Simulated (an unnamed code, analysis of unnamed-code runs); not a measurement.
# Se_S under the (001) surface of InS: energy against depth, part 2 of 2

How does the energy of Se_S change with depth under the (001) face of InS? Model: a cell of 48 host atoms with 1 S taken out and 1 Se put in, a symmetric slab with vacuum.

unnamed code; plane-wave PAW DFT, PBE and LDA; a slab with vacuum, neutral defects.

So far. Step 2 (The clean slab): On a dense mesh the slab's energy differs by 15 meV an atom, so the supercells take one more k-point along each vector. Step 3 (Does the supercell reconstruct?): Atoms end at most 0.67 Å from the small cell's positions: the larger cell lets the slab distort, and the defects are built on the new structure.

### 5. Energies and states

Level of this step: plane-wave PAW DFT, PBE, periodic cell with vacuum; single point of a neutral defect in a slab on the structure relaxed with PBE; PAW set soft_1 (unnamed code).

Single points on the relaxed structures give the energies, all at one sampling, and show where the defect's states lie.

Input file layer1_M0.point.pbe/input.yaml:

```yaml
crystal:
  lattice:
    - [11.864796, 0.0, 0.0]
    - [0.0, 9.413942, 0.0]
    - [0.0, 0.0, 21.0]
  atoms:
    - { symbol: In, position: [0.16775505, 0.32757345, 0.55568383] }
    - { symbol: In, position: [0.16751649, 0.17066331, 0.44290439] }
[... 8 atom lines left out ...]
    - { symbol: In, position: [0.32912351, 0.50825203, 0.67530421] }
[... 3 atom lines left out ...]
    - { symbol: S, position: [0.33375636, 0.96447931, 0.59620773] }
[... 5 atom lines left out ...]
    - { symbol: S, position: [0.50021193, 0.29224078, 0.6772043] }
[... 3 atom lines left out ...]
    - { symbol: In, position: [0.50068354, 0.8034539, 0.56648588] }
[... 1 atom line left out ...]
    - { symbol: In, position: [0.67235254, 0.50872633, 0.67527046] }
[... 1 atom line left out ...]
    - { symbol: Se, position: [0.50068768, 0.68822206, 0.69617896] }
[... 18 atom lines left out ...]
    - { symbol: S, position: [1.00066879, 0.53617838, 0.40182794] }
basis:
  ecutwfc: 420
  xc_grid: 2
hamiltonian:
  xc: pbe
  pseudopotentials: { kind: paw, paw: { folder: soft_1 } }
kpoints:
  mp_grid: { grid: [2, 2, 1] }
scf:
  occupations: { method: fermi_dirac, width: 0.01 }
  max_iter: 100
output:
  forces: true
  eigenvalues: true
  eigenstates: { localisation: true }
  populations: true
  write_density: true
  write_potential: true
  volumetric_format: npy
checkpoint:
  write: "../layer1_M0.point.pbe.run"
  compress: false
  write_wavefunctions: false
  write_every: 100000
```

Run with:

```sh
$ dft run input.yaml --threads 32 --pin off --max-ram 84787MiB --backend cuda --events-out ev --progress --plain --runs-dir out --max-vram 78GiB
```

What it wrote:

```text
[...]
Crystal: 48 atoms, lattice volume = 2345.585 Å³
Basis set: ecut = 420 eV, 45839 PW (Γ), exchange–correlation on 160×128×288 points (8 copies of the dense FFT grid, shifted against one another)
Bands: 281, of which v1, the nominal top of the filled ones, is band 233 counted from 1 (232 counted from 0)
[...]
SCF iter   2: F=—  HF=-160585.405562 eV  |F-HF|=—  |Δ(HF+E_count)|=    1.16e1  Δρ=1.17e-2  dr2=2.95e0  ethr=3.10e-3  ⟨swp⟩=3.5  Hψ=2405  notcnv=0  defer=164
[...]
SCF iter  11: F=—  HF=-160585.149611 eV  |F-HF|=—  |Δ(HF+E_count)|=   6.06e-7  Δρ=2.13e-6  dr2=1.88e-7  ethr=2.56e-10  ⟨swp⟩=2.0  Hψ=1938  notcnv=0  defer=159
SCF iter  12: F=-160585.149611 eV  HF=-160585.149611 eV  |F-HF|=1.09e-8  |Δ(HF+E_count)|=   7.02e-8  Δρ=7.73e-7  dr2=1.71e-8  ethr=2.15e-11  ⟨swp⟩=25.0  Hψ=13198  notcnv=0
SCF 1 converged in 12 iterations: F = -160585.149611 eV  dr2 = 1.71e-8
[...]
SCF converged after 12 iterations
[...]
--- Löwdin populations: 48 sites ---
[...]
spilling = 0.002904 (of n_electrons = 466.000000)
[...]
```

Run time: 3.8 s. Hardware: 1 × NVIDIA GB200 with 32 threads of Arm Neoverse V2, shared host; peak memory 2.8 GiB.

In the SCF lines HF is the Harris–Foulkes energy and dr2 the Hartree energy of the density residual, in eV; the loop may stop once dr2 is under the threshold and the program's other checks hold. Hψ counts applications of the Hamiltonian.

From eigenstates.tsv, first k-point; energies on the run's zero. The participation number counts the atoms that a state is spread over, of 48; bands count from 0.

```
spin  band  energy (eV)  occupation  participation  largest share on  share
both   227        0.770        2.00           16.9               S47   0.16
both   228        0.818        2.00           14.8               S16   0.14
both   229        0.819        2.00           21.0               S31   0.09
both   230        0.910        2.00           13.7               S48   0.18
both   231        0.937        2.00           14.1               S31   0.13
both   232        1.217        2.00           29.4               S40   0.05
both   233        2.036        0.00           43.2              In25   0.03
both   234        2.469        0.00           31.0              In44   0.06
both   235        2.489        0.00           29.8              In36   0.06
both   236        2.627        0.00           23.9              In12   0.09
both   237        2.660        0.00           15.7              In44   0.16
```

Under PBE, periodic cell with vacuum at the first k-point of a 2×2×1 Γ-centred mesh, the highest filled state is spread over 29 of 48 atoms, and the lowest empty one, 0.82 eV above it, is spread over 43 of 48 atoms.

Against the clean slab and S (S12 rings, Pnnm; not the stable S8 form) and Se (trigonal (grey) selenium):

```
layer  depth (Å)  total moment (μB)  formation energy (eV)  against the deepest layer (eV)
    1       0.64                  0                  -0.05                           -0.30
    2       3.43                  0                   0.25                            0.00
```

### 6. The same structures under LDA

LDA on the same structures tests whether the order of the layers belongs to the functional.

layer1_M0.point.lda/input.yaml, as its differences from layer1_M0.point.pbe/input.yaml of step 5:

```diff
@@ -26,4 +26,4 @@
 hamiltonian:
-  xc: pbe
-  pseudopotentials: { kind: paw, paw: { folder: soft_1 } }
+  xc: lda
+  pseudopotentials: { kind: paw, paw: { folder: soft_1 }, xc_functional: pbe }
 kpoints:
@@ -38,7 +38,4 @@
   populations: true
-  write_density: true
-  write_potential: true
-  volumetric_format: npy
 checkpoint:
-  write: "../layer1_M0.point.pbe.run"
+  write: "../layer1_M0.point.lda.run"
   compress: false
```

What it wrote:

```text
[...]
Crystal: 48 atoms, lattice volume = 2345.585 Å³
Basis set: ecut = 420 eV, 45839 PW (Γ), exchange–correlation on 160×128×288 points (8 copies of the dense FFT grid, shifted against one another)
Bands: 281, of which v1, the nominal top of the filled ones, is band 233 counted from 1 (232 counted from 0)
[...]
SCF iter   2: F=—  HF=-156371.070796 eV  |F-HF|=—  |Δ(HF+E_count)|=    1.07e1  Δρ=1.05e-2  dr2=2.39e0  ethr=3.10e-3  ⟨swp⟩=3.0  Hψ=2421  notcnv=0  defer=164
[...]
SCF iter  11: F=—  HF=-156370.558154 eV  |F-HF|=—  |Δ(HF+E_count)|=   4.04e-8  Δρ=1.79e-6  dr2=1.60e-7  ethr=2.46e-10  ⟨swp⟩=2.0  Hψ=1938  notcnv=0  defer=159
SCF iter  12: F=-156370.558154 eV  HF=-156370.558154 eV  |F-HF|=1.75e-10  |Δ(HF+E_count)|=   9.14e-9  Δρ=6.33e-7  dr2=1.02e-8  ethr=2.15e-11  ⟨swp⟩=15.8  Hψ=5970  notcnv=0
SCF 1 converged in 12 iterations: F = -156370.558154 eV  dr2 = 1.02e-8
[...]
SCF converged after 12 iterations
[...]
--- Löwdin populations: 48 sites ---
[...]
spilling = 0.002921 (of n_electrons = 466.000000)
[...]
```

Wall time 3.5 s (1 × NVIDIA GB200 with 32 threads); peak memory 2.8 GiB.

Against the clean slab and S (S12 rings, Pnnm; not the stable S8 form) and Se (trigonal (grey) selenium):

```
layer  depth (Å)  total moment (μB)  formation energy (eV)  against the deepest layer (eV)
    1       0.64                  0                   0.03                           -0.28
    2       3.43                  0                   0.30                            0.00
```

The highest layer obtained now stands −0.28 eV from the deepest, against −0.30 eV before.

### 7. Summary of results

```
highest less deepest of the layers obtained (PBE) : -0.30 eV
layer of the lowest energy (PBE)                  : 1
highest less deepest of the layers obtained (LDA) : -0.28 eV
layer of the lowest energy (LDA)                  : 1
```

What this shows: Under PBE Se_S is 0.30 eV lower in layer 1 than in layer 2, 3.4 Å down, so it segregates to the surface. At 600 K the Boltzmann factor between the best layer and the deepest is about 334 a site, entropy of vibration left out. The functionals give the same layer as lowest. The clean slab's gap at this sampling is 0.80 eV. Limits: neutral states alone; one site a layer, which need not be the same crystallographic site in every layer, at most four layers; one defect on one side of the slab, 9.4 Å from its images and with no dipole correction; the deepest layer of so thin a slab is not yet bulk, and the thickness was not varied; the in-plane lattice is the database's, not relaxed here; no adsorbates, no temperature.

[Logs are printed without paths, hosts, clocks, repeated set-up lines and the standing remarks that a program may print on its own settings, such as how far it seeks lower states.]

[Hosts, paths, dates, database ids (printed as entryN), source tags and the programs' standing remarks are cut or masked in the printed files.]

[Maps of the electrostatic potential energy from the unnamed code leave out the sawtooth potential of an applied field or a dipole correction, so their vacuum need not be flat.]
